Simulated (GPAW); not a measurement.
# Near-edge structure at the O K edge of ZrO2 (Cubic zirconia, Fm-3m), part 3 of 4

Aim: the dependence of the O K near-edge features of ZrO2 (Cubic zirconia, Fm-3m) on volume.

GPAW 26.7.0; X-ray absorption from dipole matrix elements to empty bands, plane-wave PAW PBE.

So far. Step 4 (Spectrum with FCH, O atom 2): The hole costs E(hole) − E(ground) = 527.86 eV, and the lowest empty level of the hole cell on the spectrum's mesh lies at 11.70 eV, which puts the zero at 539.56 eV. One term is added: -8.91 eV, since the hole is spin-paired here and a spin-polarised one costs that much less in the free atom (computed apart). The photon energy is then 530.65 eV. The functional and the charged cell's background leave an error of a few eV in such absolute values.

The database entry behind the starting cell differs from later determinations by our own check (about 0.5 % short), so it need not match the best structure at ambient conditions.

### 7. Supercell without a hole, the energy reference

Level of this step: plane-wave PAW DFT, PBE, self-consistent field (GPAW).

The cell changes for the next run, so it gets a reference energy of its own.

The cell differs from the one that the last finished run ended in (a 6.083 → 6.147 Å, b 6.083 → 6.147 Å, c 6.083 → 6.147 Å).

File scf.py:

```python
import numpy as np
from ase import Atoms
from ase.parallel import parprint, paropen
from gpaw import GPAW, PW, FermiDirac, Mixer, MixerDif, setup_paths
from gpaw.test import gen
setup_paths.insert(0, '.')
gen('O', name='nch1s', xcname='PBE', corehole=(1, 0, 0), write_xml=True)
from gpaw.mpi import world
world.barrier()

atoms = Atoms('Zr6O12',
    cell=[[2.50939219, 5.01878438, 2.50939219],
     [5.01878438, -2.50939219, -2.50939219],
     [-2.50939219, 5.01878438, -2.50939219]],
    scaled_positions=[[0, 0, 0],
     [0.5, 0.33333333, 0.16666667],
     [0, 0.66666667, 0.33333333],
     [0, 0.33333333, 0.66666667],
     [0.5, 0.66666667, 0.83333333],
     [0.5, 0, 0.5],
     [0.125, 0, 0.625],
     [0.625, 0.33333333, 0.79166667],
     [0.125, 0.66666667, 0.95833333],
     [0.125, 0.33333333, 0.29166667],
     [0.625, 0.66666667, 0.45833333],
     [0.625, 0, 0.125],
     [0.375, 0, 0.875],
     [0.875, 0.33333333, 0.04166667],
     [0.375, 0.66666667, 0.20833333],
     [0.375, 0.33333333, 0.54166667],
     [0.875, 0.66666667, 0.70833333],
     [0.875, 0, 0.375]],
    pbc=True)
atoms.calc = calc = GPAW(legacy_gpaw=True, mode=PW(500, force_complex_dtype=True), xc='PBE', setups={6: 'nch1s'},
    kpts={'size': (3, 4, 4), 'gamma': True}, occupations=FermiDirac(0.02),
    charge=0, mixer=Mixer(0.1, 5, 50), maxiter=150,
    convergence={'density': 0.0001, 'eigenstates': 1e-6}, txt='scf.txt')
energy = atoms.get_potential_energy() + calc.get_reference_energy()
ef = calc.get_fermi_level()
out = dict(energy=energy, fermi=ef, forces=atoms.get_forces().tolist())
parprint(f'all-electron energy {energy:.4f} eV, Fermi level {ef:.4f} eV')
ev = np.array([[calc.get_eigenvalues(k, s) for k in range(len(calc.get_ibz_k_points()))] for s in range(calc.get_number_of_spins())])
out['homo'], out['lumo'], out['counts'] = ev[ev < ef].max(), ev[ev > ef].min(), sorted(set((ev < ef).sum((0, 2)).tolist()))
out['filled'] = (ev[:, 0] < ef).sum(1).tolist()
import json
with paropen('out.json', 'w') as f:
    json.dump(out, f)
```

Started as:

```
OMP_NUM_THREADS=1 mpirun -n 4 gpaw python scf.py
```

Numbers of over 12 decimals in the logs are rounded to 6 here.

What it wrote:

```text
Input parameters:
  convergence: {density: 0.0001,
                eigenstates: 1e-06}
  kpts: {gamma: True,
         size: (3, 4, 4)}
  maxiter: 150
  mixer: {backend: pulay,
          beta: 0.1,
          method: separate,
          nmaxold: 5,
          weight: 50}
  mode: {ecut: 500.0,
         force_complex_dtype: True,
         name: pw}
  occupations: {fixmagmom: False,
                name: fermi-dirac,
[...]
2s(2) :    -0.880545     1.081993
*s    :     0.119455
2p(4) :    -0.331818     0.878848
*p    :     0.668182
*d    :     0.000000
--------------------------------

Diagonalizing with gridspacing h=0.050

state   all-electron     PAW
-------------------------------
2s:      -0.880545    -0.881653
2p:      -0.331818    -0.335594
*d:                    0.049820
*f:                    0.077145
-------------------------------
all-electron energy -612014.1479 eV, Fermi level 9.5275 eV
[key lines of the parts left out:]
Converged after 15 iterations.
Dipole moment: (-0.000000, 0.000001, -0.000000) |e|*Ang
Free energy:   -162.492797
Fermi level: 9.52750
```

Wall time 50 s (4 MPI ranks of Intel Xeon Platinum 8559C (Emerald Rapids), shared host); peak memory 0.36 GiB.

Reference energy: -612014.148 eV with the cores included.

### 8. Spectrum with FCH, O atom 2

Shorter bonds are expected to push antibonding states and scattering resonances up, and longer ones down; the cell is scaled to test that.

Changed against the first core-hole run: volume scale from 1 to 0.97.

File xas.py:

```python
import numpy as np
from ase import Atoms
from ase.parallel import parprint, paropen
from gpaw import GPAW, PW, FermiDirac, Mixer, MixerDif, setup_paths
from gpaw.test import gen
setup_paths.insert(0, '.')
gen('O', name='fch1s', xcname='PBE', corehole=(1, 0, 1), write_xml=True)
from gpaw.mpi import world
world.barrier()

atoms = Atoms('Zr6O12',
    cell=[[2.50939219, 5.01878438, 2.50939219],
     [5.01878438, -2.50939219, -2.50939219],
     [-2.50939219, 5.01878438, -2.50939219]],
    scaled_positions=[[0, 0, 0],
     [0.5, 0.33333333, 0.16666667],
     [0, 0.66666667, 0.33333333],
     [0, 0.33333333, 0.66666667],
     [0.5, 0.66666667, 0.83333333],
     [0.5, 0, 0.5],
     [0.125, 0, 0.625],
     [0.625, 0.33333333, 0.79166667],
     [0.125, 0.66666667, 0.95833333],
     [0.125, 0.33333333, 0.29166667],
     [0.625, 0.66666667, 0.45833333],
     [0.625, 0, 0.125],
     [0.375, 0, 0.875],
     [0.875, 0.33333333, 0.04166667],
     [0.375, 0.66666667, 0.20833333],
     [0.375, 0.33333333, 0.54166667],
     [0.875, 0.66666667, 0.70833333],
     [0.875, 0, 0.375]],
    pbc=True)
atoms.calc = calc = GPAW(legacy_gpaw=True, mode=PW(500, force_complex_dtype=True), xc='PBE', setups={6: 'fch1s'},
    kpts={'size': (3, 4, 4), 'gamma': True}, occupations=FermiDirac(0.02),
    charge=0, mixer=Mixer(0.1, 5, 50), maxiter=150,
    convergence={'density': 0.0001, 'eigenstates': 1e-6}, txt='scf.txt')
energy = atoms.get_potential_energy() + calc.get_reference_energy()
ef = calc.get_fermi_level()
out = dict(energy=energy, fermi=ef, forces=atoms.get_forces().tolist())
parprint(f'all-electron energy {energy:.4f} eV, Fermi level {ef:.4f} eV')
ev = np.array([[calc.get_eigenvalues(k, s) for k in range(len(calc.get_ibz_k_points()))] for s in range(calc.get_number_of_spins())])
out['homo'], out['lumo'], out['counts'] = ev[ev < ef].max(), ev[ev > ef].min(), sorted(set((ev < ef).sum((0, 2)).tolist()))
out['filled'] = (ev[:, 0] < ef).sum(1).tolist()

from ase.units import Ha
from gpaw.xas import dipole_matrix_elements
nb = int(calc.get_number_of_electrons() / 2) + 146
top, nb = nb, nb + 8 + nb // 12
nscf = calc.fixed_density(kpts={'size': (4, 5, 5), 'gamma': True}, nbands=nb,
    convergence={'bands': top, 'eigenstates': 5e-3}, maxiter=60, txt='nscf.txt')
cell = atoms.cell.array
ops = [cell.T @ U.T @ np.linalg.inv(cell.T) for U in nscf.wfs.kd.symmetry.op_scc]
filled = [72]  # bands filled in the ground state, by spin
E = np.arange(-6, 34, 0.1)
fwhm = np.interp(E, [4, 25], [0.9, 3.5])
Y, X, zero, highest = 0, 0, 1e9, 1e9
for spin in range(nscf.get_number_of_spins()):
    wfs = nscf.wfs
    mine = wfs.bd.get_slice()  # this rank's bands
    A = dipole_matrix_elements(wfs.setups[6])
    eps = np.zeros((wfs.kd.nibzkpts, nb))
    d = np.zeros((3, A.shape[1], wfs.kd.nibzkpts, nb), complex)
    for kpt in wfs.kpt_u:
        if kpt.s == spin and 6 in kpt.P_ani:
            eps[kpt.k, mine] = kpt.eps_n * Ha
            d[:, :, kpt.k, mine] = (kpt.weight * wfs.nspins / 2) ** 0.5 * np.inner(A, kpt.P_ani[6])
    world.sum(eps)
    world.sum(d)
    T = np.einsum('amkn,bmkn->abkn', d, d.conj()).real
    T = sum(np.einsum('ai,ijkn,bj->abkn', R, T, R) for R in ops) / len(ops)
    empty = np.ones_like(eps, bool) & (np.arange(nb) >= filled[spin])
    zero, highest = min(zero, eps[empty].min()), min(highest, eps[:, top - 1].min())
    lines = [(eps, T, empty)] if spin == 0 else lines + [(eps, T, empty)]
for eps, T, empty in lines:
    f = np.einsum('aakn->akn', T).reshape(3, -1)
    x = eps.ravel() - zero
    w = np.interp(x, E, fwhm) / 2.35482
    g = np.exp(-0.5 * ((E[:, None] - x) / w) ** 2) / (w * (2 * np.pi) ** 0.5)
    Y = Y + (f * empty.ravel()) @ g.T
    X = X + (f * ~empty.ravel()) @ g.T
out.update(E=E.round(2).tolist(), xas=Y.tolist(), xes=X.tolist(), zero=zero, valid=highest - zero, nk=len(eps), nb=nb)
for i in range(0, len(E), 10):
    parprint(f'{E[i]:7.2f}', *(f'{v:10.3e}' for v in Y[:, i]))
import json
with paropen('out.json', 'w') as f:
    json.dump(out, f)
```

Started as:

```
OMP_NUM_THREADS=1 mpirun -n 4 gpaw python xas.py
```

What it wrote:

```text
Input parameters:
  convergence: {density: 0.0001,
                eigenstates: 1e-06}
  kpts: {gamma: True,
         size: (3, 4, 4)}
  maxiter: 150
  mixer: {backend: pulay,
          beta: 0.1,
          method: separate,
          nmaxold: 5,
          weight: 50}
  mode: {ecut: 500.0,
         force_complex_dtype: True,
         name: pw}
  occupations: {fixmagmom: False,
                name: fermi-dirac,
[...]
*p    :    -0.062351
*d    :     0.000000
--------------------------------

Diagonalizing with gridspacing h=0.050

state   all-electron     PAW
-------------------------------
2s:      -1.608483    -1.609927
2p:      -1.062351    -1.068630
*d:                   -0.061610
*f:                   -0.013338
-------------------------------
all-electron energy -611486.6728 eV, Fermi level 9.5276 eV
[...]
32.00  4.687e-05  4.682e-05  4.687e-05
  33.00  4.949e-05  4.944e-05  4.949e-05
[key lines of the parts left out:]
Converged after 18 iterations.
Dipole moment: (-0.129755, -0.069069, -0.129755) |e|*Ang
Free energy:   -189.816740
Fermi level: 9.52756
```

It took 3.3 min on 4 MPI ranks; peak memory 0.65 GiB.

```
E (eV)  first run  this run
  -2.0       0.00      0.00
  -1.0       0.00      0.00
   0.0       0.61      0.56
   1.0       1.17      1.29
   2.0       0.14      0.10
   3.0       2.05      1.56
   4.0       2.53      2.82
   5.0       1.10      1.36
   6.0       0.65      0.72
   7.0       0.70      0.71
   8.0       0.45      0.47
   9.0       0.29      0.25
  10.0       0.73      0.48
  11.0       1.40      1.26
  12.0       1.38      1.48
  13.0       1.33      1.39
  14.0       1.14      1.23
  15.0       0.95      0.98
  16.0       0.89      0.89
  17.0       0.83      0.84
  18.0       0.70      0.72
  19.0       0.61      0.60
  20.0       0.69      0.63
  21.0       0.90      0.82
  22.0       1.11      1.04
  23.0       1.13      1.16
  24.0       0.94      1.05
  25.0       0.69      0.80
  26.0       0.52      0.59
  27.0       0.46      0.49
  28.0       0.47      0.47
  29.0       0.50      0.48
  30.0       0.59      0.53
  31.0       0.72      0.63
  32.0       0.80      0.76
```

Against the first run the r.m.s. difference is 12 %. The highest intensity below 16 eV goes from 3.6 eV (2.97) to 3.8 eV (2.98).

The photon energy of the zero moves by +0.09 eV.

### 9. Reference energy of the supercell

The cell changes for the next run, so it gets a reference energy of its own.

The cell differs from the one that the last finished run ended in (a 6.147 → 6.271 Å, b 6.147 → 6.271 Å, c 6.147 → 6.271 Å).

scf.py, as its differences from that of step 7:

```diff
@@ -11,5 +11,5 @@
 atoms = Atoms('Zr6O12',
-    cell=[[2.50939219, 5.01878438, 2.50939219],
-     [5.01878438, -2.50939219, -2.50939219],
-     [-2.50939219, 5.01878438, -2.50939219]],
+    cell=[[2.56010064, 5.12020128, 2.56010064],
+     [5.12020128, -2.56010064, -2.56010064],
+     [-2.56010064, 5.12020128, -2.56010064]],
     scaled_positions=[[0, 0, 0],
```

Started as:

```
OMP_NUM_THREADS=1 mpirun -n 4 gpaw python scf.py
```

What it wrote:

```text
Input parameters:
  convergence: {density: 0.0001,
                eigenstates: 1e-06}
  kpts: {gamma: True,
         size: (3, 4, 4)}
  maxiter: 150
  mixer: {backend: pulay,
          beta: 0.1,
          method: separate,
          nmaxold: 5,
          weight: 50}
  mode: {ecut: 500.0,
         force_complex_dtype: True,
         name: pw}
  occupations: {fixmagmom: False,
                name: fermi-dirac,
[...]
2s(2) :    -0.880545     1.081993
*s    :     0.119455
2p(4) :    -0.331818     0.878848
*p    :     0.668182
*d    :     0.000000
--------------------------------

Diagonalizing with gridspacing h=0.050

state   all-electron     PAW
-------------------------------
2s:      -0.880545    -0.881653
2p:      -0.331818    -0.335594
*d:                    0.049820
*f:                    0.077145
-------------------------------
all-electron energy -612014.4964 eV, Fermi level 8.7501 eV
[key lines of the parts left out:]
Converged after 22 iterations.
Dipole moment: (0.000000, -0.000000, 0.000000) |e|*Ang
Free energy:   -162.841287
Fermi level: 8.75009
```

Wall time 89 s (4 MPI ranks); peak memory 0.38 GiB; 5.9 min of CPU time.

Reference energy: -612014.496 eV with the cores included.

### 10. Spectrum with FCH, O atom 2

Shorter bonds are expected to push antibonding states and scattering resonances up, and longer ones down; the cell is scaled to test that.

Changed against the first core-hole run: volume scale from 1 to 1.03.

xas.py, as its differences from that of step 8:

```diff
@@ -11,5 +11,5 @@
 atoms = Atoms('Zr6O12',
-    cell=[[2.50939219, 5.01878438, 2.50939219],
-     [5.01878438, -2.50939219, -2.50939219],
-     [-2.50939219, 5.01878438, -2.50939219]],
+    cell=[[2.56010064, 5.12020128, 2.56010064],
+     [5.12020128, -2.56010064, -2.56010064],
+     [-2.56010064, 5.12020128, -2.56010064]],
     scaled_positions=[[0, 0, 0],
@@ -47,3 +47,3 @@
 from gpaw.xas import dipole_matrix_elements
-nb = int(calc.get_number_of_electrons() / 2) + 146
+nb = int(calc.get_number_of_electrons() / 2) + 153
 top, nb = nb, nb + 8 + nb // 12
```

Started as:

```
OMP_NUM_THREADS=1 mpirun -n 4 gpaw python xas.py
```

What it wrote:

```text
Input parameters:
  convergence: {density: 0.0001,
                eigenstates: 1e-06}
  kpts: {gamma: True,
         size: (3, 4, 4)}
  maxiter: 150
  mixer: {backend: pulay,
          beta: 0.1,
          method: separate,
          nmaxold: 5,
          weight: 50}
  mode: {ecut: 500.0,
         force_complex_dtype: True,
         name: pw}
  occupations: {fixmagmom: False,
                name: fermi-dirac,
[...]
*p    :    -0.062351
*d    :     0.000000
--------------------------------

Diagonalizing with gridspacing h=0.050

state   all-electron     PAW
-------------------------------
2s:      -1.608483    -1.609927
2p:      -1.062351    -1.068630
*d:                   -0.061610
*f:                   -0.013338
-------------------------------
all-electron energy -611486.2829 eV, Fermi level 8.7534 eV
[...]
32.00  4.963e-05  4.959e-05  4.963e-05
  33.00  4.488e-05  4.488e-05  4.488e-05
[key lines of the parts left out:]
Converged after 18 iterations.
Dipole moment: (-0.135763, -0.072269, -0.135763) |e|*Ang
Free energy:   -189.426782
Fermi level: 8.75341
```

It took 4.1 min on 4 MPI ranks; peak memory 0.71 GiB.

```
E (eV)  first run  this run
  -2.0       0.00      0.00
  -1.0       0.00      0.00
   0.0       0.61      0.66
   1.0       1.17      1.06
   2.0       0.14      0.26
   3.0       2.05      2.46
   4.0       2.53      2.20
   5.0       1.10      0.85
   6.0       0.65      0.62
   7.0       0.70      0.70
   8.0       0.45      0.44
   9.0       0.29      0.37
  10.0       0.73      0.99
  11.0       1.40      1.40
  12.0       1.38      1.29
  13.0       1.33      1.27
  14.0       1.14      1.08
  15.0       0.95      0.92
  16.0       0.89      0.88
  17.0       0.83      0.82
  18.0       0.70      0.68
  19.0       0.61      0.63
  20.0       0.69      0.76
  21.0       0.90      0.98
  22.0       1.11      1.14
  23.0       1.13      1.07
  24.0       0.94      0.83
  25.0       0.69      0.59
  26.0       0.52      0.47
  27.0       0.46      0.45
  28.0       0.47      0.48
  29.0       0.50      0.55
  30.0       0.59      0.67
  31.0       0.72      0.79
  32.0       0.80      0.80
```

Against the first run the r.m.s. difference is 12 %. The highest intensity below 16 eV goes from 3.6 eV (2.97) to 3.4 eV (2.96).

The photon energy of the zero moves by -0.09 eV.

### 11. Reference energy of the supercell

The cell changes for the next run, so it gets a reference energy of its own.

The cell differs from the one that the last finished run ended in (a 6.271 → 6.331 Å, b 6.271 → 6.331 Å, c 6.271 → 6.331 Å).

scf.py, as its differences from that of step 9:

```diff
@@ -11,5 +11,5 @@
 atoms = Atoms('Zr6O12',
-    cell=[[2.56010064, 5.12020128, 2.56010064],
-     [5.12020128, -2.56010064, -2.56010064],
-     [-2.56010064, 5.12020128, -2.56010064]],
+    cell=[[2.5847185, 5.16943701, 2.5847185],
+     [5.16943701, -2.5847185, -2.5847185],
+     [-2.5847185, 5.16943701, -2.5847185]],
     scaled_positions=[[0, 0, 0],
```

Started as:

```
OMP_NUM_THREADS=1 mpirun -n 4 gpaw python scf.py
```

What it wrote:

```text
Input parameters:
  convergence: {density: 0.0001,
                eigenstates: 1e-06}
  kpts: {gamma: True,
         size: (3, 4, 4)}
  maxiter: 150
  mixer: {backend: pulay,
          beta: 0.1,
          method: separate,
          nmaxold: 5,
          weight: 50}
  mode: {ecut: 500.0,
         force_complex_dtype: True,
         name: pw}
  occupations: {fixmagmom: False,
                name: fermi-dirac,
[...]
2s(2) :    -0.880545     1.081993
*s    :     0.119455
2p(4) :    -0.331818     0.878848
*p    :     0.668182
*d    :     0.000000
--------------------------------

Diagonalizing with gridspacing h=0.050

state   all-electron     PAW
-------------------------------
2s:      -0.880545    -0.881653
2p:      -0.331818    -0.335594
*d:                    0.049820
*f:                    0.077145
-------------------------------
all-electron energy -612014.3012 eV, Fermi level 8.4871 eV
[key lines of the parts left out:]
Converged after 26 iterations.
Dipole moment: (-0.000000, 0.000000, -0.000000) |e|*Ang
Free energy:   -162.646109
Fermi level: 8.48714
```

It took 2.3 min on 4 MPI ranks; peak memory 0.41 GiB; 9.3 min of CPU time.

Reference energy: -612014.301 eV with the cores included.

[end of part 3 of 4]

[Banner, clock and machine lines of the logs are left out without a mark of their own.]

[Logs are printed without paths, hosts, clocks, repeated set-up lines and the standing remarks that a program may print on its own settings, such as how far it seeks lower states.]

[Hosts, paths, dates, database ids (printed as entryN), source tags and the programs' standing remarks are cut or masked in the printed files.]

[Lists of maxima count a maximum above −3 eV only where it reaches 4 % of the highest in the window and stands out from its surroundings by 2 % of it (1.5 % where it reaches 55 %); shoulders and weaker maxima are passed over, and of the rest the first, up to two pre-edge ones and the few strongest are named.]
